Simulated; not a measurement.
## The vacancy V_C (site 2) in SiC (P6_3mc) at charge 0

How does the lattice of SiC (P6_3mc) respond to V_C (site 2) at charge 0, and which states lie at the filling edge? The model is a cell of 108 host atoms with 1 C taken out.

Program: an electronic-structure code. Level of theory: plane-wave PAW DFT, r2SCAN and PBEsol; relaxation and single points of a defect supercell. Results are calculated unless marked as measured.

This is a report of a sequence of runs, with most program output left out.

## 1. Starting point

The cell holds 107 atoms: 54 Si and 53 C. Its edges and angles: a = 9.236 Å, b = 9.236 Å, c = 15.108 Å, α = 90.0°, β = 90.0°, γ = 120.0°. It derives from SiC (space group P6_3mc). Nearest the centre at fractional (0.667, 0.667, 0.374): Si62 at 1.88 Å, Si98 at 1.88 Å, Si50 at 1.88 Å, Si101 at 1.89 Å, C70 at 3.08 Å, C105 at 3.08 Å, C58 at 3.08 Å, C8 at 3.08 Å.

Known beforehand: the electronic dielectric constant, (7.09, 7.09, 7.35), and the static one, (10.43, 10.43, 10.95), computed on the host (DFPT, PBEsol, on the r2SCAN cell), and a cell off the functional's own equilibrium shifts the ionic part.

The cell's shortest repeat is 9.2 Å.

Spin is on, and the cell's moment is fixed at 2 μB.

## 2. Relaxation, r2SCAN

Random displacements of about 0.05 Å break the site symmetry at the start, so that the relaxation can reach a distorted minimum if there is one. Forces are taken at one point at (¼, ¼, ¼). The moment is locked at 2 μB to get this spin state; other moments, where tried, are runs of their own.

Input file q0_M2.relax/input.yaml:

```yaml
crystal:
  lattice:
    - [3.07866498, 0.0, 0.0]
    - [-1.53933249, 2.66620208, 0.0]
    - [0.0, 0.0, 15.1078644]
  atoms:
    - { symbol: Si, position: [0.33333333, 0.66666667, 0.8329854] }
    - { symbol: Si, position: [0.66666667, 0.33333333, 0.3329854] }
    - { symbol: Si, position: [0.66666667, 0.33333333, 0.66650102] }
    - { symbol: Si, position: [0.33333333, 0.66666667, 0.16650102] }
    - { symbol: Si, position: [0.0, 0.0, 0.49972248] }
    - { symbol: Si, position: [0.0, 0.0, 0.99972248] }
    - { symbol: C, position: [0.0, 0.0, 0.87436694] }
    - { symbol: C, position: [0.0, 0.0, 0.37436694] }
    - { symbol: C, position: [0.33333333, 0.66666667, 0.70799668] }
    - { symbol: C, position: [0.66666667, 0.33333333, 0.20799668] }
    - { symbol: C, position: [0.66666667, 0.33333333, 0.54152848] }
    - { symbol: C, position: [0.33333333, 0.66666667, 0.04152848] }
  supercell: [3, 3, 1]
  defects: [{ vacancy: 103 }]
basis:
  ecutwfc: 500
  xc_grid: 2
hamiltonian:
  xc: r2scan
  pseudopotentials: { kind: paw, paw: { folder: soft_1 } }
kpoints:
  mp_grid: { grid: [1, 1, 1], shift: [0.25, 0.25, 0.25] }
magnetization:
  spin_polarized: true
  initial_magnetization: 2
  spin_locking: { lock_magnetization: hard }
scf:
  occupations: { method: fixed }
  max_iter: 80
output:
  forces: true
  charged_corrections:
    epsilon: [7.09, 7.09, 7.35]
    static_epsilon: [10.43, 10.43, 10.95]
relax:
  f_tol: 0.02
  max_steps: 80
  random_displacement: { amplitude: 0.05, seed: 7415 }
checkpoint:
  write: "../q0_M2.relax.run"
  compress: false
  write_wavefunctions: true
  write_every: 100000
```

Started as:

```bash
dft run input.yaml --threads 8 --pin off --max-ram 15073MiB --backend cpu --events-out ev --progress --plain --runs-dir out
```

Wall time 8.1 min (8 threads of Arm Neoverse N1, shared host); peak memory 5.3 GiB.

Relaxation path:

```tsv
step	energy less that of the first step (eV)	largest force component (eV/Å)
1	0.0000	2.0613
2	-2.7970	1.1277
3	-3.4785	1.1376
4	-3.6509	0.5084
5	-3.7021	0.0503
6	-3.7028	0.0244
7	-3.7029	0.0116
```

The atoms that moved most (Å, from the sites as typed, ahead of the random displacement, the mean shift of all atoms taken out):

```tsv
atom	dx	dy	dz	length
Si62	0.077	-0.045	-0.053	0.104
Si50	-0.097	0.033	0.007	0.103
Si98	-0.073	0.069	0.004	0.101
C92	-0.043	0.038	0.004	0.058
C32	-0.054	0.019	0.004	0.057
Si101	0.040	-0.024	0.022	0.052
C8	-0.007	0.043	0.011	0.045
C56	-0.040	-0.015	0.011	0.045
```

The largest force component ends at 0.0116 eV/Å, within the tolerance of 0.02 eV/Å. The energy fell by 3.70 eV, counted from the randomly displaced start.

Neighbours of the ideal centre at the end:

```tsv
atom	distance (Å)
Si62	1.818
Si50	1.853
Si98	1.857
Si101	1.920
C92	3.025
C32	3.025
C80	3.057
C68	3.058
C71	3.067
C58	3.070
C105	3.071
C70	3.107
C8	3.112
C56	3.113
```

## 3. Single point on the relaxed structure

Defect states can disperse in a cell of this size, so the energy is taken again at a 2×2×2 shifted mesh, on the relaxed structure. This run also reports how far each state near the gap is spread, and the spin density at the nuclei.

The sampling is now a 2×2×2 shifted mesh.

Input file q0_M2.point/input.yaml:

```yaml
crystal:
  checkpoint: "../q0_M2.relax.run"
  host: checkpoint
basis:
  ecutwfc: 500
  xc_grid: 2
hamiltonian:
  xc: r2scan
  pseudopotentials: { kind: paw, paw: { folder: soft_1 } }
kpoints:
  mp_grid: { grid: [2, 2, 2], shift: [0.5, 0.5, 0.5] }
magnetization:
  spin_polarized: true
  initial_magnetization: 2
  spin_locking: { lock_magnetization: hard }
scf:
  occupations: { method: fermi_dirac, width: 0.01 }
  max_iter: 80
output:
  forces: true
  eigenvalues: true
  charged_corrections:
    epsilon: [7.09, 7.09, 7.35]
    static_epsilon: [10.43, 10.43, 10.95]
    defect_position: [0.666667, 0.666667, 0.374367]
  eigenstates: { localisation: true }
  populations: true
  efg: {}
  band_densities: [{ bands: [v1, v1] }, { bands: [c1, c1] }]
  write_density: true
  write_potential: true
  volumetric_format: npy
checkpoint:
  read: "../q0_M2.relax.run"
  write: "../q0_M2.point.run"
  compress: false
  write_wavefunctions: false
  write_every: 100000
```

The job ended after 8 min (8 threads; peak memory 11 GiB; 63 min of CPU time).

Under r2SCAN at a 2×2×2 shifted mesh the largest force component on this structure is 0.10 eV/Å, so it isn't at rest in these settings.

States next to the filling edge at the first k-point, on the run's own zero (eigenstates.tsv). The participation number counts the atoms that a state is spread over, of 107; bands count from 0.

```tsv
spin	band	energy (eV)	occupation	participation	largest share on	share
down	207	8.596	1.00	76.1	C67	0.03
down	208	8.617	1.00	68.9	C59	0.03
down	209	8.776	1.00	72.2	C7	0.03
down	210	8.834	1.00	72.7	C81	0.02
down	211	8.927	1.00	81.1	C24	0.02
down	212	9.017	1.00	79.5	C33	0.02
down	213	11.668	0.00	17.7	Si50	0.14
down	214	11.717	0.00	19.7	Si98	0.13
down	215	11.915	0.00	15.0	Si62	0.18
down	216	12.219	0.00	98.9	Si99	0.02
down	217	12.466	0.00	83.1	Si101	0.04
up	209	8.749	1.00	73.5	C55	0.03
up	210	8.819	1.00	72.1	C81	0.03
up	211	8.898	1.00	77.3	C24	0.02
up	212	8.996	1.00	77.7	C9	0.02
up	213	10.523	1.00	10.0	Si50	0.21
up	214	10.732	1.00	11.0	Si101	0.24
up	215	11.671	0.00	15.2	Si62	0.16
up	216	12.160	0.00	99.8	Si101	0.02
up	217	12.326	0.00	81.5	Si101	0.04
up	218	12.468	0.00	96.8	Si3	0.02
up	219	12.567	0.00	84.4	Si4	0.02
```

Under r2SCAN at the first k-point of a 2×2×2 shifted mesh, the highest filled state is spin up, spread over 11 of 107 atoms, and the lowest empty one, 0.94 eV above it, is spin down, spread over 18 of 107 atoms.

Valence electrons by atom (Löwdin), nearest atoms first, with the excess over far atoms of the same element, which can also hold differences between inequivalent host sites (the log counts sites from 0):

```tsv
atom	distance from the centre (Å)	electrons	excess
Si62	1.82	3.207	0.264
Si50	1.85	3.241	0.298
Si98	1.86	3.242	0.299
Si101	1.92	3.294	0.352
C92	3.02	4.949	-0.028
C32	3.02	4.949	-0.028
C80	3.06	4.956	-0.021
C68	3.06	4.956	-0.021
```

The largest moments in the atoms' spheres: Si101 0.10, Si98 0.07, Si50 0.07, C56 0.04, C8 0.04, Si62 0.04 μB.

Isotropic hyperfine couplings from the contact spin densities (Fermi contact term with core polarisation, no dipolar part), the largest:

```tsv
atom	isotope	distance from the centre (Å)	contact spin density (e/Å³)	A (MHz)
Si101	29Si	1.92	3.32	-218.5
Si98	29Si	1.86	2.75	-180.8
Si50	29Si	1.85	2.70	-178.1
Si62	29Si	1.82	0.995	-65.5
Si2	29Si	4.74	0.368	-24.3
C56	13C	3.11	0.252	21.0
C8	13C	3.11	0.249	20.8
C68	13C	3.06	0.186	15.5
C105	13C	3.07	0.182	15.1
C58	13C	3.07	0.182	15.1
```

Spin density in the ac plane at fractional y = 0.667, through the centre, with atoms of Si and C within 0.45 Å of it.

Values in units of 1e-2 e/Å³, 13 rows by 16 columns, each cell a mean:
```
0.0 0.0 0.0 0.0 0.0 0.0 0.0 0.0 0.0 0.0 0.0 0.0 0.0 0.0 0.0 0.0
0.0 0.0 0.0 0.0 0.0 0.0 0.0 0.0 0.0 0.0 0.1 0.0 0.0 0.0 0.0 0.0
0.0 0.0 0.0 0.0 0.0 0.0 0.0 0.0 0.0 0.0 0.0 0.0 0.0 0.0 0.0 0.0
0.0 0.0 0.0 0.0 0.0 0.0 0.0 0.0 0.0 0.0 0.0 0.0 0.0 0.0 0.0 0.0
0.0 0.0 0.0 0.0 0.0 0.0 0.1 0.1 0.0 0.1 0.3 0.3 0.1 0.0 0.1 0.1
0.0 0.0 0.0 0.0 0.0 0.0 0.0 0.0 0.0 0.6 1.7 1.8 0.9 0.1 0.0 0.0
0.0 0.0 0.0 0.0 0.0 0.0 0.0 0.0 0.2 2.2 4.9 5.5 2.3 0.1 0.0 0.1
0.1 0.2 0.2 0.4 0.4 0.3 0.7 0.0 0.3 1.9 6.0 7.8 4.7 1.4 0.0 0.3
0.3 0.5 0.5 0.4 0.4 0.8 0.8 0.9 5.2 5.2 1.3 0.4 2.0 1.2 0.1 0.5
0.0 0.0 0.0 0.0 0.0 0.0 0.0 0.2 1.3 1.8 1.2 0.6 0.2 0.0 0.0 0.0
0.0 0.0 0.0 0.0 0.0 0.0 0.1 0.1 0.2 0.2 0.1 0.0 0.1 0.1 0.1 0.1
0.0 0.0 0.0 0.0 0.0 0.0 0.1 0.0 0.0 0.0 0.0 0.0 0.0 0.0 0.1 0.1
0.0 0.0 0.0 0.0 0.0 0.0 0.0 0.0 0.0 0.0 0.0 0.0 0.0 0.0 0.0 0.0
```
Columns run along a (9.2 Å), rows up along c (15.1 Å). Atoms in or near the plane, at fractional coordinates: Si at (0.00, 0.50), Si at (0.00, 0.00), C at (0.00, 0.87), C at (0.00, 0.37), Si at (0.33, 0.50), Si at (0.33, 0.00), C at (0.33, 0.87), C at (0.34, 0.37), Si at (0.67, 0.50), Si at (0.67, 0.00), C at (0.67, 0.87).

Valence density in the ac plane at fractional y = 0.667, through the centre, with atoms of Si and C within 0.45 Å of it. It is the smooth field of the valence electrons, not physical close to the nuclei.

Ten even steps from '_' (0.1 e/Å³) to '@' (1.6 e/Å³), each cell a mean:
```
........____............____..............____......
**==..______..--++++--..______..==++==::______..::++
@@%%==..__..--##@@@@**--..__..==%%@@@@++::....::++@@
%%##==::....--**%%%%**--....::==##%%%%++::....::++%%
....................................................
______......____________....______________....______
____..::----..________..----::..________::----::____
____..--==--..________::--==--..______..::====::..__
______......____________......__________........____
________....____________......____________....______
......::::::::........::::::::..........::::::::....
__..::::::::::..____..::::::::::..____::::::::::::..
........____............____..............____......
++--..______..--++++--..________........______..::++
@@##--..__..--**@@@@**--..__________________..::**@@
%%**--::....--**%%%%**--::......__________....--++%%
................................____________........
______......____________......____________....______
____..::----..________..----::..________::----..____
____..--==--..________::====--..______..::====::..__
______......__________........__________........____
______......____________....______________....______
......::::::..........::::::::..........::::::::....
__..::::::::::..____::::::::::::..__..::::::::::::__
```
Columns run along a (9.2 Å), rows up along c (15.1 Å). Atoms in or near the plane, at fractional coordinates: Si at (0.00, 0.50), Si at (0.00, 0.00), C at (0.00, 0.87), C at (0.00, 0.37), Si at (0.33, 0.50), Si at (0.33, 0.00), C at (0.33, 0.87), C at (0.34, 0.37), Si at (0.67, 0.50), Si at (0.67, 0.00), C at (0.67, 0.87).

Electrostatic potential energy in the ac plane at fractional y = 0.667, through the centre, with atoms of Si and C within 0.45 Å of it. With pseudopotentials it is smooth inside the atoms' cores, unlike the true potential.

Values in eV, 13 rows by 16 columns, each cell a mean:
```
-11   1  11   9  -5 -11  -5   9  11   1 -11  -9   6  11   6  -9
-24   2   6   7  -7 -24  -8   7   7   2 -23 -17   6   6   7 -16
  8   9   4   6  10   8   9   6   4   9   8   9   8   3   8   9
 13  11   7   8  12  13  12   8   7  11  13  12   9   6   9  12
 11   8   3   4   9  11  10   4   2   8  11  11   7   2   6  10
 -1   8  10  10   5  -1   5  10  10   8  -1   1   9  10   9   2
-17  -8   9   7 -16 -15 -17   6   9  -6 -17 -19  -1  10   1 -20
-11   7  11  10   0 -13  -1  10  11  10   8   8  11  11   9  -8
 -9   5   2   3   0 -11  -1   3  -1   7  12  12   7   3   6  -7
 13  11   9   9  12  13  12   9   8  11  13  13  11   9  11  13
 12   8   2   4  10  12  10   4   2   9  12  11   6   1   6  11
 10  10   8   9  10  10  10   9   8  10  10  10   9   8  10  10
-12  -3   9   7  -9 -11  -9   7   9  -3 -12 -13   3   9   4 -13
```
Columns run along a (9.2 Å; values clipped at the 3rd and 97th percentile), rows up along c (15.1 Å). Atoms in or near the plane, at fractional coordinates: Si at (0.00, 0.50), Si at (0.00, 0.00), C at (0.00, 0.87), C at (0.00, 0.37), Si at (0.33, 0.50), Si at (0.33, 0.00), C at (0.33, 0.87), C at (0.34, 0.37), Si at (0.67, 0.50), Si at (0.67, 0.00), C at (0.67, 0.87).

## 4. Levels and charges at this geometry, PBEsol

PBEsol on the same structure is run to see how far the result rests on the functional, though not on the errors that semilocal functionals share. This run also reports how far each state near the gap is spread, and the spin density at the nuclei.

q0_M2.pbesol/input.yaml, as its differences from q0_M2.point/input.yaml of step 3:

```diff
@@ -4,7 +4,7 @@
 basis:
-  ecutwfc: 500
+  ecutwfc: 420
   xc_grid: 2
 hamiltonian:
-  xc: r2scan
-  pseudopotentials: { kind: paw, paw: { folder: soft_1 } }
+  xc: pbesol
+  pseudopotentials: { kind: paw, paw: { folder: soft_1 }, xc_functional: pbe }
 kpoints:
@@ -32,5 +32,5 @@
   volumetric_format: npy
+  elf: true
 checkpoint:
-  read: "../q0_M2.relax.run"
-  write: "../q0_M2.point.run"
+  write: "../q0_M2.pbesol.run"
   compress: false
```

Wall time 5.2 min (8 threads); peak memory 11 GiB; 37 min of CPU time.

Under PBEsol at a 2×2×2 shifted mesh the largest force component on this structure is 0.11 eV/Å, so it isn't at rest in these settings.

Under PBEsol at the first k-point of a 2×2×2 shifted mesh, the highest filled state is spin up, spread over 13 of 107 atoms, and the lowest empty one, 0.40 eV above it, is spin down, spread over 13 of 107 atoms.

The largest moments in the atoms' spheres: Si101 0.08, Si98 0.07, Si50 0.07, C56 0.04, C8 0.04, Si62 0.04 μB.

Contact couplings A = (2/3) μ0 ge μB gN μN ρs / (2S h), for each element's most abundant magnetic isotope:

```tsv
atom	isotope	distance from the centre (Å)	contact spin density (e/Å³)	A (MHz)
Si101	29Si	1.92	2.45	-161.3
Si98	29Si	1.86	2.23	-147.1
Si50	29Si	1.85	2.21	-145.3
Si62	29Si	1.82	0.792	-52.2
Si2	29Si	4.74	0.338	-22.3
```

Spin density in the ac plane at fractional y = 0.667, through the centre, with atoms of Si and C within 0.45 Å of it.

Ten even steps from '0' (0.00 e/Å³) to '9' (0.10 e/Å³), each cell a mean:
```
00000000000000000000000000
00000000000000000000000000
00000000000000000000000000
00000000000000000000000000
00000000000000000000000000
00000000000000000000000000
00000000000000000000000000
00000000000000000000000000
00000000000000000000000000
00000000000000001110000000
00000000000000001221000000
00000000000000000100000000
00000000000000136897300000
00000000000000136997410000
00000000011000000112220000
00000000011013542001220000
00000000000014553211100000
00000000000000111000000000
00000000000000000000000000
00000000000000000000000000
00000000000000000000000000
00000000000000000000000000
00000000000000000000000000
00000000000000000000000000
```
Columns run along a (9.2 Å), rows up along c (15.1 Å). Atoms in or near the plane, at fractional coordinates: Si at (0.00, 0.50), Si at (0.00, 0.00), C at (0.00, 0.87), C at (0.00, 0.37), Si at (0.33, 0.50), Si at (0.33, 0.00), C at (0.33, 0.87), C at (0.34, 0.37), Si at (0.67, 0.50), Si at (0.67, 0.00), C at (0.67, 0.87).

From the caveats of place-levels on the r2SCAN run of this state at a 2×2×2 shifted mesh, each cut to its opening words:

- charge 0 (2 μB): flagged: stability check not made

## 5. Outcome

```yaml
charge: 0
total_moment: 2.00 μB, locked in the input
energy_over_the_lowest_state_of_this_charge_uncorrected: 0.17 eV
energy_gained_in_the_first_finished_relaxation_of_this_state_as_set_up: 3.70 eV, from the randomly displaced start
largest_displacement_from_the_ideal_sites_r2scan: 0.10 Å
atoms_nearest_to_the_centre_r2scan: Si 1.82, Si 1.85, Si 1.86, Si 1.92, C 3.02, C 3.02, C 3.06, C 3.06, C 3.07, C 3.07, C 3.07 Å
highest_filled_state_at_the_first_k_point_r2scan_2x2x2_shifted_mesh: spin up, spread over 11 of 107 atoms
lowest_empty_state_at_the_first_k_point_r2scan_2x2x2_shifted_mesh: 0.94 eV above it, spin down, spread over 18 of 107 atoms
largest_contact_hyperfine_coupling_r2scan_2x2x2_shifted_mesh: -219 MHz (29Si, Si101)
highest_filled_state_at_the_first_k_point_pbesol_2x2x2_shifted_mesh: spin up, spread over 13 of 107 atoms
lowest_empty_state_at_the_first_k_point_pbesol_2x2x2_shifted_mesh: 0.40 eV above it, spin down, spread over 13 of 107 atoms
largest_contact_hyperfine_coupling_pbesol_2x2x2_shifted_mesh: -161 MHz (29Si, Si101)
```

In words: At charge 0 the cell relaxes by 3.70 eV from its start (a figure that depends in part on that start) in its first finished relaxation; after the last one (r2SCAN) atoms stand up to 0.10 Å from the ideal sites; at the first k-point (r2SCAN, 2×2×2 shifted mesh) the highest filled state is spread over 11 of 107 atoms and the lowest empty one lies 0.94 eV above it. place-levels (r2SCAN) holds charge 0 at 0 μB (lowest) and 2 μB (0.17 eV over the lowest), and puts (+1/0) at 1.51 eV and (0/−1) at 2.32 eV above the valence top, with a gap of 2.37 eV. Another run of this charge, with another spin or start, lies 0.17 eV lower under r2SCAN at a 2×2×2 shifted mesh, a margin that sampling or further relaxation can turn. The energy fell by 3.703 eV from the randomly displaced start; against the sites as typed, Si62 ends farthest off, by 0.10 Å, once the mean shift is taken out. Under r2SCAN at a 2×2×2 shifted mesh the largest force component on this structure is 0.10 eV/Å, so it isn't at rest in these settings. Keep in mind (r2SCAN results): r2SCAN makes the gap too small and tends to spread out bound carriers; force components of up to 0.10 eV/Å remain in a run at the final settings.

[Logs are printed without paths, hosts, clocks, repeated set-up lines and the standing remarks that a program may print on its own settings, such as how far it seeks lower states.]

[Hosts, paths, dates, database ids (printed as entryN), source tags and the programs' standing remarks are cut or masked in the printed files.]

[A defect's name tells the site on which it was built; relaxed atoms can leave that site.]

[For some hosts the program warned that the k-mesh of the response run may be too coarse for force constants and the static dielectric constant; such warnings are not shown here.]
